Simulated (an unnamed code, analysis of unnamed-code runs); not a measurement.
# Zero-phonon line of the NV- centre in diamond (HSE06)

Subject: NV- centre in diamond. Wanted: its zero-phonon line, in one set-up (HSE06, 64-site cell, PBE lattice, 420 eV, k: the zone centre alone, both states relaxed with the hybrid). The model is a cell of 64 host atoms with 1 site emptied and N put on another atom's site. The excitation energy is a difference of total energies with one electron moved up within one spin channel. Exact exchange opens the gap, stiffens bonds and lessens the self-interaction error, at many times the cost.

**The experiment.** Zero-phonon line: 1.945 eV, by low-temperature optical absorption and emission (“NV- - N+ pair centre in 1b diamond”, 2018, arxiv:1807.08889).

Calculated with the unnamed code; plane-wave PAW DFT, HSE06; relaxation of all atoms of a defect supercell.

**1. The starting structure**

The cell holds 63 atoms: 62 C and 1 N. Its edges and angles: a = 7.143 Å, b = 7.143 Å, c = 7.143 Å, α = 90.0°, β = 90.0°, γ = 90.0°. It derives from C (space group Fd-3m). Nearest the centre at fractional (0.375, 0.375, 0.375): N4 at 1.55 Å, C26 at 1.55 Å, C41 at 1.55 Å, C48 at 1.55 Å, C13 at 2.53 Å, C14 at 2.53 Å, C6 at 2.53 Å, C7 at 2.53 Å. The cell carries charge −1.

The host's primitive cell comes from a first run (plane-wave PAW DFT, PBE; relaxation of the host's cell and atoms): vectors of 2.525, 2.525 and 2.525 Å. That is 5.69 Å³ an atom, 0.4 % over the diffraction cell's volume. The supercell is built on it.

**2. Relaxation, charge −1**

Every later number rests on the structure around the defect, so the atoms are relaxed at the host's lattice first.

The input, relax/input.yaml:

```yaml
relax:
  f_tol: 0.02
  max_steps: 80
  random_displacement: { amplitude: 0.02, seed: 571 }
crystal:
  lattice:
    - [7.14316351, 0.0, 0.0]
    - [0.0, 7.14316351, 0.0]
    - [0.0, 0.0, 7.14316351]
  atoms:
    - { symbol: C, position: [0.0, 0.0, 0.25] }
    - { symbol: C, position: [0.0, 0.25, 0.0] }
    - { symbol: C, position: [0.25, 0.0, 0.0] }
    - { symbol: "N", position: [0.25, 0.25, 0.25] }
    - { symbol: C, position: [0.125, 0.125, 0.375] }
    - { symbol: C, position: [0.125, 0.375, 0.125] }
    - { symbol: C, position: [0.375, 0.125, 0.125] }
    - { symbol: C, position: [0.0, 0.0, 0.75] }
    - { symbol: C, position: [0.0, 0.25, 0.5] }
    - { symbol: C, position: [0.25, 0.0, 0.5] }
    - { symbol: C, position: [0.25, 0.25, 0.75] }
    - { symbol: C, position: [0.125, 0.125, 0.875] }
    - { symbol: C, position: [0.125, 0.375, 0.625] }
    - { symbol: C, position: [0.375, 0.125, 0.625] }
    - { symbol: C, position: [0.375, 0.375, 0.875] }
    - { symbol: C, position: [0.0, 0.5, 0.25] }
    - { symbol: C, position: [0.0, 0.75, 0.0] }
    - { symbol: C, position: [0.25, 0.5, 0.0] }
    - { symbol: C, position: [0.25, 0.75, 0.25] }
    - { symbol: C, position: [0.125, 0.625, 0.375] }
    - { symbol: C, position: [0.125, 0.875, 0.125] }
    - { symbol: C, position: [0.375, 0.625, 0.125] }
    - { symbol: C, position: [0.375, 0.875, 0.375] }
    - { symbol: C, position: [0.0, 0.5, 0.75] }
    - { symbol: C, position: [0.0, 0.75, 0.5] }
    - { symbol: C, position: [0.25, 0.5, 0.5] }
    - { symbol: C, position: [0.25, 0.75, 0.75] }
    - { symbol: C, position: [0.125, 0.625, 0.875] }
    - { symbol: C, position: [0.125, 0.875, 0.625] }
    - { symbol: C, position: [0.375, 0.625, 0.625] }
    - { symbol: C, position: [0.375, 0.875, 0.875] }
    - { symbol: C, position: [0.5, 0.0, 0.25] }
    - { symbol: C, position: [0.5, 0.25, 0.0] }
    - { symbol: C, position: [0.75, 0.0, 0.0] }
    - { symbol: C, position: [0.75, 0.25, 0.25] }
    - { symbol: C, position: [0.625, 0.125, 0.375] }
    - { symbol: C, position: [0.625, 0.375, 0.125] }
    - { symbol: C, position: [0.875, 0.125, 0.125] }
    - { symbol: C, position: [0.875, 0.375, 0.375] }
    - { symbol: C, position: [0.5, 0.0, 0.75] }
    - { symbol: C, position: [0.5, 0.25, 0.5] }
    - { symbol: C, position: [0.75, 0.0, 0.5] }
    - { symbol: C, position: [0.75, 0.25, 0.75] }
    - { symbol: C, position: [0.625, 0.125, 0.875] }
    - { symbol: C, position: [0.625, 0.375, 0.625] }
    - { symbol: C, position: [0.875, 0.125, 0.625] }
    - { symbol: C, position: [0.875, 0.375, 0.875] }
    - { symbol: C, position: [0.5, 0.5, 0.25] }
    - { symbol: C, position: [0.5, 0.75, 0.0] }
    - { symbol: C, position: [0.75, 0.5, 0.0] }
    - { symbol: C, position: [0.75, 0.75, 0.25] }
    - { symbol: C, position: [0.625, 0.625, 0.375] }
    - { symbol: C, position: [0.625, 0.875, 0.125] }
    - { symbol: C, position: [0.875, 0.625, 0.125] }
    - { symbol: C, position: [0.875, 0.875, 0.375] }
    - { symbol: C, position: [0.5, 0.5, 0.75] }
    - { symbol: C, position: [0.5, 0.75, 0.5] }
    - { symbol: C, position: [0.75, 0.5, 0.5] }
    - { symbol: C, position: [0.75, 0.75, 0.75] }
    - { symbol: C, position: [0.625, 0.625, 0.875] }
    - { symbol: C, position: [0.625, 0.875, 0.625] }
    - { symbol: C, position: [0.875, 0.625, 0.625] }
    - { symbol: C, position: [0.875, 0.875, 0.875] }
total_charge: -1
basis:
  ecutwfc: 420
  xc_grid: 2
hamiltonian:
  xc: hse06
kpoints:
  mp_grid: { grid: [1, 1, 1] }
magnetization:
  spin_polarized: true
  initial_magnetization: 2
  spin_locking: { lock_magnetization: hard }
scf:
  occupations: { method: fermi_dirac, width: 0.01 }
  max_iter: 120
output:
  forces: true
checkpoint:
  write: "../relax.run"
  compress: false
  write_wavefunctions: true
  write_every: 100000
```

The run is started by

```console
$ dft run input.yaml --threads 16 --pin off --max-ram 26378MiB --backend cpu --events-out ev --progress --plain --runs-dir out
```

Numbers of over 12 decimals in the logs are rounded to 6 here.

What it wrote:

```text
[... repeated set-up lines and file paths are left out, and long positions are rounded to six places ...]
exact exchange: scf.exx.singularity resolves to wigner_seitz, which cuts the screened interaction at the faces of the exchange supercell's Wigner-Seitz cell, so that each pair interacts once, at the shortest of its separations (the periodic images that this [...]
Engine: dft, x86_64-unknown-linux-gnu
Pseudopotentials: kind: paw
Pseudopotential: C, paw, valence charge 4, recommended cutoff 420 eV (normal), C.paw
Pseudopotential: N, paw, valence charge 5, recommended cutoff 420 eV (normal), N.paw
Functional definition: HSE06
  parameter a = 0.25
  parameter omega = 0.11/bohr
  exchange = pbe_x - a*pbe_x_sr(omega) + a*exact_x_sr(omega)
  correlation = pbe_c
Crystal: 63 atoms, lattice volume = 364.478 Å³
Basis set: ecut = 420 eV, 7123 PW (Γ), exchange–correlation on 96×96×96 points (8 copies of the dense FFT grid, shifted against one another)
Bands: 191, of which v1, the nominal top of the filled ones, is band 127 counted from 1 (126 counted from 0)
Symmetry: 1 space group operations
k-points: 1
Non-local potential: C, projectors of the file, l = 0: 2, l = 1: 2, l = 2: 1
Non-local potential: N, projectors of the file, l = 0: 2, l = 1: 2, l = 2: 1
PAW form: soft (Blöchl's): semilocal exchange-correlation on the pseudo side does not see the compensation charge
PAW frozen core: C, regenerated for the run's functional, and the local potential with it (the file was generated under x = pbe(κ = 0.804, μ = 0.219515), c = pbe(β = 0.066725))
PAW frozen core: N, regenerated for the run's functional, and the local potential with it (the file was generated under x = pbe(κ = 0.804, μ = 0.219515), c = pbe(β = 0.066725))
PAW one-centre angular grid: C, 110 points (default); XC on 64 Gauss nodes
PAW one-centre angular grid: N, 110 points (default); XC on 64 Gauss nodes
Initial density: superposition of atomic densities (chi_scale 0.1, normalization cell, long waves kept (reshape's long-wave potential 0.21 eV rms))
Starting moments: Σ|m| = 2 μB on 63 of 63 sites
Initial wavefunctions: pseudopotential atomic-orbital guess
Functional: x = pbe(κ = 0.804, μ = 0.219515), c = pbe(β = 0.066725), warm-up for x = pbe(κ = 0.804, μ = 0.219515) + 0.25 (exact − pbe) at short range (hse, ω = 0.207870 Å⁻¹), c = pbe(β = 0.066725); [...]
iter 1 solved again at ethr=2.07e-2 eV; its pass at ethr=1.00e-1 eV (dr2=5.25e1 eV) is discarded
SCF iter   1: F=—  HF=-15923.077726 eV  |F-HF|=—  |Δ(HF+E_count)|=         —  Δρ=7.24e-2 (↑7.24e-2 ↓7.06e-2)  dr2=5.25e1  dr2_m=6.50e-1  M=2.000 μB ∫|m|=2.003 μB  β_m=0.30  ethr=2.07e-2  ⟨swp⟩=7.0  Hψ=2130  notcnv=0
preconditioner: auto → none  [insulator: Δε(μ)=0.640 eV  Ē_g=17.111 eV  σ=0.010 eV  W_gap=1.00  n_scr=92 (ndim 8)  ℏωp=31.0 eV  f_vac=0.000  D(μ)=0.00/eV (n_scr^D=0)]
SCF iter   2: F=—  HF=-15911.854531 eV  |F-HF|=—  |Δ(HF+E_count)|=    1.12e1  Δρ=4.60e-2 (↑4.60e-2 ↓4.55e-2)  dr2=1.95e1  dr2_m=3.48e-1  M=2.000 μB ∫|m|=2.016 μB  β_m=0.52  ethr=2.07e-2  ⟨swp⟩=5.0  Hψ=830  notcnv=0  defer=17
SCF iter   3: F=—  HF=-15907.835515 eV  |F-HF|=—  |Δ(HF+E_count)|=    4.02e0  Δρ=1.07e-2 (↑1.07e-2 ↓9.97e-3)  dr2=3.46e0  dr2_m=2.66e-2  M=2.000 μB ∫|m|=2.094 μB  β_m=0.43  ethr=7.66e-3  ⟨swp⟩=10.0  Hψ=1037  notcnv=0
iter 4 solved again at ethr=4.00e-5 eV; its pass at ethr=1.36e-3 eV (dr2=1.02e-1 eV) is discarded
SCF iter   4: F=—  HF=-15907.104521 eV  |F-HF|=—  |Δ(HF+E_count)|=   7.31e-1  Δρ=3.98e-3 (↑3.98e-3 ↓3.93e-3)  dr2=1.02e-1  dr2_m=1.32e-2  M=2.000 μB ∫|m|=2.124 μB  β_m=0.49  ethr=4.00e-5  ⟨swp⟩=4.0  Hψ=1953  notcnv=0  defer=1
SCF iter   5: F=—  HF=-15907.133897 eV  |F-HF|=—  |Δ(HF+E_count)|=   2.94e-2  Δρ=1.87e-3 (↑1.62e-3 ↓1.87e-3)  dr2=2.88e-2  dr2_m=3.64e-3  M=2.000 μB ∫|m|=2.151 μB  β_m=0.48  ethr=4.00e-5  ⟨swp⟩=7.0  Hψ=1165  notcnv=0  defer=2
SCF iter   6: F=—  HF=-15907.137206 eV  |F-HF|=—  |Δ(HF+E_count)|=   3.31e-3  Δρ=5.78e-4 (↑5.78e-4 ↓5.32e-4)  dr2=1.53e-3  dr2_m=7.34e-4  M=2.000 μB ∫|m|=2.171 μB  β_m=0.50  ethr=1.13e-5  ⟨swp⟩=7.0  Hψ=1137  notcnv=0  defer=2
SCF iter   7: F=—  HF=-15907.137910 eV  |F-HF|=—  |Δ(HF+E_count)|=   7.04e-4  Δρ=2.61e-4 (↑2.43e-4 ↓2.61e-4)  dr2=4.36e-4  dr2_m=1.71e-4  M=2.000 μB ∫|m|=2.181 μB  β_m=0.49  ethr=6.03e-7  ⟨swp⟩=5.5  Hψ=1069  notcnv=0
SCF iter   8: F=—  HF=-15907.137980 eV  |F-HF|=—  |Δ(HF+E_count)|=   7.05e-5  Δρ=1.69e-4 (↑1.69e-4 ↓1.43e-4)  dr2=1.42e-4  dr2_m=6.28e-5  M=2.000 μB ∫|m|=2.185 μB  β_m=0.50  ethr=1.72e-7  ⟨swp⟩=4.0  Hψ=757  notcnv=0
SCF iter   9: F=—  HF=-15907.138014 eV  |F-HF|=—  |Δ(HF+E_count)|=   3.41e-5  Δρ=8.47e-5 (↑6.39e-5 ↓8.47e-5)  dr2=2.35e-5  dr2_m=1.48e-5  M=2.000 μB ∫|m|=2.189 μB  β_m=0.48  ethr=5.60e-8  ⟨swp⟩=3.5  Hψ=766  notcnv=0
SCF iter  10: F=—  HF=-15907.138024 eV  |F-HF|=—  |Δ(HF+E_count)|=   9.89e-6  Δρ=2.76e-5 (↑2.76e-5 ↓2.42e-5)  dr2=1.56e-6  dr2_m=1.97e-6  M=2.000 μB ∫|m|=2.192 μB  β_m=0.50  ethr=9.27e-9  ⟨swp⟩=3.5  Hψ=800  notcnv=0
SCF iter  11: F=—  HF=-15907.138026 eV  |F-HF|=—  |Δ(HF+E_count)|=   1.92e-6  Δρ=1.06e-5 (↑1.06e-5 ↓1.06e-5)  dr2=6.67e-7  dr2_m=2.92e-7  M=2.000 μB ∫|m|=2.193 μB  β_m=0.48  ethr=6.14e-10  ⟨swp⟩=4.0  Hψ=885  notcnv=0
SCF iter  12: F=—  HF=-15907.138026 eV  |F-HF|=—  |Δ(HF+E_count)|=   1.26e-7  Δρ=6.77e-6 (↑6.58e-6 ↓6.77e-6)  dr2=1.39e-7  dr2_m=1.21e-7  M=2.000 μB ∫|m|=2.193 μB  β_m=0.55  ethr=2.63e-10  ⟨swp⟩=4.0  Hψ=739  notcnv=0
SCF iter  13: F=—  HF=-15907.138026 eV  |F-HF|=—  |Δ(HF+E_count)|=   1.52e-7  Δρ=3.62e-6 (↑3.47e-6 ↓3.62e-6)  dr2=1.02e-7  dr2_m=3.04e-8  M=2.000 μB ∫|m|=2.194 μB  β_m=0.50  ethr=5.47e-11  ⟨swp⟩=4.0  Hψ=862  notcnv=0
SCF iter  14: F=-15907.138027 eV  HF=-15907.138027 eV  |F-HF|=1.47e-10  |Δ(HF+E_count)|=   1.32e-8  Δρ=1.30e-6 (↑1.29e-6 ↓1.30e-6)  dr2=5.20e-9  dr2_m=4.37e-9  M=2.000 μB ∫|m|=2.194 μB  ethr=4.01e-11  ⟨swp⟩=3.5  Hψ=757  notcnv=0
SCF 1 converged in 14 iterations: F = -15907.138027 eV  dr2 = 5.20e-9
  greatest PAW one-centre occupation: 0.793 electrons in one spin orbital (limit 2), on the N atom at site 3 (counted from 0), in its partial waves of l = 0
Initial density: handed on by an earlier stage of this run
Starting moments: Σ|m| = 2 μB on 63 of 63 sites; this step starts from the density that it was given
Initial wavefunctions: those handed on with the density
Functional: x = pbe(κ = 0.804, μ = 0.219515) + 0.25 (exact − pbe) at short range (hse, ω = 0.207870 Å⁻¹), c = pbe(β = 0.066725); HSE06 as pw.x's `hse` composes it (authors' and Libxc's form: `xc: wpbeh`)
[...]
relax step   1: F+E_penalty+E_count = -15911.18119804 eV  Δ(F+E_penalty+E_count) = +0.000e0 eV  max|allowed force component| = 2.653e0 eV/Å  Δτ_max = 0.0000 Å  (24 SCF iters, accepted)
[... the SCF cycles and remarks between the steps are left out from here to the last step ...]
relax step   2: F+E_penalty+E_count = -15912.38948075 eV  Δ(F+E_penalty+E_count) = -1.208e0 eV  max|allowed force component| = 1.086e0 eV/Å  Δτ_max = 0.1458 Å  (9 SCF iters, dr2 threshold 1.00e-4 eV, accepted)
relax step   3: F+E_penalty+E_count = -15912.69221521 eV  Δ(F+E_penalty+E_count) = -3.027e-1 eV  max|allowed force component| = 1.657e-1 eV/Å  Δτ_max = 0.0362 Å  (8 SCF iters, dr2 threshold 7.37e-5 eV, accepted)
relax step   4: F+E_penalty+E_count = -15912.69713588 eV  Δ(F+E_penalty+E_count) = -4.921e-3 eV  max|allowed force component| = 4.249e-2 eV/Å  Δτ_max = 0.0143 Å  (8 SCF iters, dr2 threshold 1.72e-6 eV, accepted)
iter 1 solved again at ethr=2.17e-7 eV; its pass at ethr=1.00e-1 eV (dr2=5.50e-4 eV) is discarded
SCF iter   1: F=—  HF=-15912.697128 eV  |F-HF|=—  |Δ(HF+E_count)|=         —  Δρ=9.23e-5 (↑9.19e-5 ↓9.23e-5)  dr2=9.44e-5  dr2_m=4.26e-7  M=2.000 μB ∫|m|=2.381 μB  β_m=0.30  ethr=2.17e-7  ⟨swp⟩=6.0  Hψ=1918  notcnv=0
SCF iter   2: F=—  HF=-15912.697531 eV  |F-HF|=—  |Δ(HF+E_count)|=   4.03e-4  Δρ=8.61e-5 (↑8.51e-5 ↓8.61e-5)  dr2=6.02e-5  dr2_m=3.16e-7  M=2.000 μB ∫|m|=2.381 μB  β_m=0.38  ethr=2.02e-8  ⟨swp⟩=4.0  Hψ=905  notcnv=0
SCF iter   3: F=—  HF=-15912.697516 eV  |F-HF|=—  |Δ(HF+E_count)|=   1.52e-5  Δρ=4.98e-5 (↑4.93e-5 ↓4.98e-5)  dr2=1.57e-5  dr2_m=1.46e-7  M=2.000 μB ∫|m|=2.381 μB  β_m=0.54  ethr=2.02e-8  ⟨swp⟩=4.0  Hψ=657  notcnv=0
iter 4 solved again at ethr=4.05e-10 eV; its pass at ethr=6.16e-9 eV (dr2=1.03e-6 eV) is discarded
SCF iter   4: F=—  HF=-15912.697511 eV  |F-HF|=—  |Δ(HF+E_count)|=   4.90e-6  Δρ=1.21e-5 (↑1.21e-5 ↓1.20e-5)  dr2=1.07e-6  dr2_m=1.85e-8  M=2.000 μB ∫|m|=2.381 μB  β_m=0.54  ethr=4.05e-10  ⟨swp⟩=2.5  Hψ=1448  notcnv=0  defer=1
SCF iter   5: F=—  HF=-15912.697511 eV  |F-HF|=—  |Δ(HF+E_count)|=   2.15e-7  Δρ=4.49e-6 (↑4.49e-6 ↓4.48e-6)  dr2=1.66e-7  dr2_m=5.22e-9  M=2.000 μB ∫|m|=2.381 μB  β_m=0.55  ethr=4.05e-10  ⟨swp⟩=4.0  Hψ=705  notcnv=0
SCF iter   6: F=-15912.697511 eV  HF=-15912.697511 eV  |F-HF|=1.90e-8  |Δ(HF+E_count)|=   3.02e-8  Δρ=1.79e-6 (↑1.79e-6 ↓1.73e-6)  dr2=2.98e-8  dr2_m=1.46e-9  M=2.000 μB ∫|m|=2.381 μB  ethr=6.34e-11  ⟨swp⟩=4.0  Hψ=730  notcnv=0
SCF 10 converged in 6 iterations: F = -15912.697511 eV  dr2 = 2.98e-8
  Residual-converged pass: ⟨swp⟩=2.0  Hψ=579  notcnv=0  max |occ|·‖R‖ = 6.2e-6 eV (tolerance 6.7e-6 eV)  dr2=3.04e-8  dr2_m=1.49e-9  dr2_onsite=6.22e-10  max |Δocc| = 0.0e0
hybrid outer 1: dexx = +4.433e-4 eV, tail = 1.84e-7 eV
SCF iter   1: F=—  HF=-15912.697509 eV  |F-HF|=—  |Δ(HF+E_count)|=         —  Δρ=1.90e-6 (↑1.90e-6 ↓1.84e-6)  dr2=4.53e-8  dr2_m=1.68e-9  M=2.000 μB ∫|m|=2.381 μB  β_m=0.30  ethr=3.63e-10  ⟨swp⟩=9.0  Hψ=1288  notcnv=0
SCF iter   2: F=-15912.697509 eV  HF=-15912.697509 eV  |F-HF|=5.20e-10  |Δ(HF+E_count)|=   8.88e-9  Δρ=1.18e-6 (↑1.18e-6 ↓1.17e-6)  dr2=5.49e-9  dr2_m=9.72e-10  M=2.000 μB ∫|m|=2.381 μB  ethr=1.78e-11  ⟨swp⟩=4.0  Hψ=693  notcnv=0
SCF 11 converged in 2 iterations: F = -15912.697509 eV  dr2 = 5.49e-9
  Residual-converged pass: ⟨swp⟩=2.0  Hψ=516  notcnv=0  max |occ|·‖R‖ = 5.0e-6 eV (tolerance 5.5e-6 eV)  dr2=5.43e-9  dr2_m=9.81e-10  dr2_onsite=2.61e-10  max |Δocc| = 0.0e0
hybrid outer 2: dexx = +2.435e-9 eV, tail = 1.35e-8 eV, Δε = 4.87e-5 eV (about 2.84e-5 eV left of the loop's levels), ΔF = 4.79e-4 eV/Å (tail 3.52e-4)
this state was not tested for a lower state beside it, because the functional holds exact exchange (a hybrid, or Hartree-Fock), whose exchange loop this test does not read (fock_operator); [...]
relax step   5: F+E_penalty+E_count = -15912.69750927 eV  Δ(F+E_penalty+E_count) = -3.734e-4 eV  max|allowed force component| = 6.977e-3 eV/Å  Δτ_max = 0.0013 Å  (8 SCF iters, accepted)
hybrid SCF converged: 2 outer / 8 inner (+0 warm-up), last move |dexx| = 2.44e-9 eV, tail = 1.35e-8 eV
Magnetization: 2.0000 μB (128.0000 up, 126.0000 down)
Absolute magnetization: 2.3819 μB (∫|ρ↑−ρ↓|, with the PAW one-centre terms)
Spin contamination: 0.0170 ħ² per cell (⟨S²⟩ above its minimum at these occupations)
Per-site moments (μB) at R_I (Å): [(0.002792, 0.632674), (0.00279187, 0.632664), (0.00279225, 0.632672), [... 60 left out ...]
Free energy (F): -15912.697509 eV
Harris-Foulkes:  -15912.697509 eV  (|F-HF|=5.20e-10)
Internal energy: -15912.697509 eV  (E = F + TS)
E sigma→0 (E₀):  -15912.697509 eV
Fermi energy:    15.232415 (↑ 15.886762, ↓ 15.113592) eV
--- Per-component energies (eV) ---
  E_band       = 653.483630
  E_kinetic    = 5871.921438
  E_local      = -4174.552301  (includes V_loc(G=0)·N_el)
  E_nonlocal   = 1666.082109
  E_hartree    = 962.353289
  E_xc         = -2500.416168
  E_vxc        = -3073.957730  (∫ρ·V_xc dr)
  E_exx        = -582.787713  (= α·E_x^exact, valence–valence)
  E_paw        = -6284.687613  (= ΣΔE_a)
  E_vpaw       = -395.141547  (= ΣTr[D̂ρ^β])
  E_aug_tail   = 0.000659  (compensation charges beyond the density's cutoff)
  E_ewald      = -10869.521531
  E_core_change = -1.089678  (= ΣΔE_core)
  E_smearing   = -0.000000  (= −TS)
  E_closure    = -0.000000  (closes the sum)
  E_deformation_potential = -21.107691  (in the stress; not in F)
  Σ components = -15912.697509   (vs F -15912.697509, Δ=1.82e-12)
--- Forces (eV/Å), atoms counted from 1 ---
  atom   1  C      0.00061648     0.00010246     0.00291143
  atom   2  C      0.00015626     0.00241506     0.00100678
  [... 1 atom left out ...]
  atom   4  N     -0.00582798    -0.00697659    -0.00411230
  atom   5  C     -0.00222833    -0.00122674     0.00137069
  atom   6  C     -0.00156163     0.00102856    -0.00239587
  atom   7  C      0.00121641    -0.00115701    -0.00285293
  [... 5 atoms left out ...]
  atom  13  C     -0.00081304     0.00040303     0.00010886
  [... 2 atoms left out ...]
  atom  16  C      0.00164107     0.00044804     0.00132619
  [... 5 atoms left out ...]
  atom  22  C     -0.00024389     0.00027426    -0.00059310
  [... 3 atoms left out ...]
  atom  26  C     -0.00050802    -0.00270155    -0.00201892
  [... 14 atoms left out ...]
  atom  41  C     -0.00186964    -0.00121991    -0.00176456
  [... 6 atoms left out ...]
  atom  48  C     -0.00122672    -0.00191576    -0.00198110
  [... 15 atoms left out ...]
  max |Σ_I F_I| component: 3.92e-5 eV/Å
--- Band table (eV) ---
  k-point 0 ↑: bands = ["-11.2956", "-9.6191", "-8.8086", "-8.8086", [... 165 left out ...] "23.7076", "23.8896", "23.8897", "23.9207"]
  k-point 0 ↓: bands = ["-11.2671", "-9.6029", "-8.7865", "-8.7865", [... 165 left out ...] "23.7316", "23.9447", "23.9585", "23.9585"]
  guard bands above this table: 18 of the run's 191 bands. The solve was not asked for them (output.publish_guard_bands: true or output.eigenvalues: true publishes all)
--- Relaxed structure (5 steps of the walk, 5 accepted, 0 SCFs on fresh bases) ---
  F+E_penalty+E_count = -15912.69750927 eV   max|allowed force component| = 6.977e-3 eV/Å
  atoms:
    - { symbol: C, position: [-0.001679, -0.001566, 0.249525] }
    - { symbol: C, position: [-0.001678, 0.249728, -0.001770] }
    [... 1 atom left out ...]
    - { symbol: N, position: [0.236315, 0.236431, 0.236221] }
    - { symbol: C, position: [0.125044, 0.125153, 0.368448] }
    - { symbol: C, position: [0.125040, 0.368652, 0.124952] }
    - { symbol: C, position: [0.368538, 0.125152, 0.124954] }
    [... 5 atoms left out ...]
    - { symbol: C, position: [0.127267, 0.376685, 0.623215] }
    [... 2 atoms left out ...]
    - { symbol: C, position: [0.002189, 0.497619, 0.251276] }
    [... 5 atoms left out ...]
    - { symbol: C, position: [0.376575, 0.623415, 0.127178] }
    [... 3 atoms left out ...]
    - { symbol: C, position: [0.242242, 0.510938, 0.510735] }
    [... 14 atoms left out ...]
    - { symbol: C, position: [0.510823, 0.242358, 0.510733] }
    [... 6 atoms left out ...]
    - { symbol: C, position: [0.510816, 0.510931, 0.242162] }
    [... 15 atoms left out ...]
```

It took 29 s on 16 threads of Intel Xeon 6975P-C (Granite Rapids), shared host; peak memory 1.1 GiB.

The steps of the relaxation:

```tsv
step	energy less that of the first step (eV)	largest force component (eV/Å)
1	0.0000	2.6527
2	-1.2083	1.0862
3	-1.5110	0.1657
4	-1.5159	0.0425
5	-1.5163	0.0070
```

The atoms that moved most (Å, from the sites as typed, ahead of the random displacement):

```tsv
atom	dx	dy	dz	length
N4	-0.097	-0.097	-0.097	0.169
C26	-0.055	0.078	0.078	0.123
C41	0.078	-0.055	0.078	0.123
C48	0.078	0.078	-0.055	0.123
C5	0.001	0.001	-0.046	0.046
C7	-0.046	0.001	0.001	0.046
C6	0.001	-0.046	0.001	0.046
C33	-0.017	0.010	0.016	0.026
```

Neighbours of the ideal centre at the end:

```tsv
atom	distance (Å)
C41	1.667
C26	1.668
C48	1.669
N4	1.716
C14	2.505
C36	2.505
C13	2.505
C37	2.506
C20	2.506
C22	2.507
C5	2.525
C45	2.525
C7	2.525
C30	2.526
C6	2.526
C52	2.526
```

This step gave:

- free energy: -15912.6975 eV
- total moment: 2 μB
- integral of the absolute spin density: 2.382 μB
- spin contamination: 0.01703

The relaxation ends 24 meV an atom lower than the displaced start, with a largest force component of 0.0070 eV/Å.

(Part 1 of 2 ends here.)

[Logs are printed without paths, hosts, clocks, repeated set-up lines and the standing remarks that a program may print on its own settings, such as how far it seeks lower states.]

[Hosts, paths, dates, database ids (printed as entryN), source tags and the programs' standing remarks are cut or masked in the printed files.]

[For some hosts the program warned that the k-mesh of the response run may be too coarse for force constants and the static dielectric constant; such warnings are not shown here.]
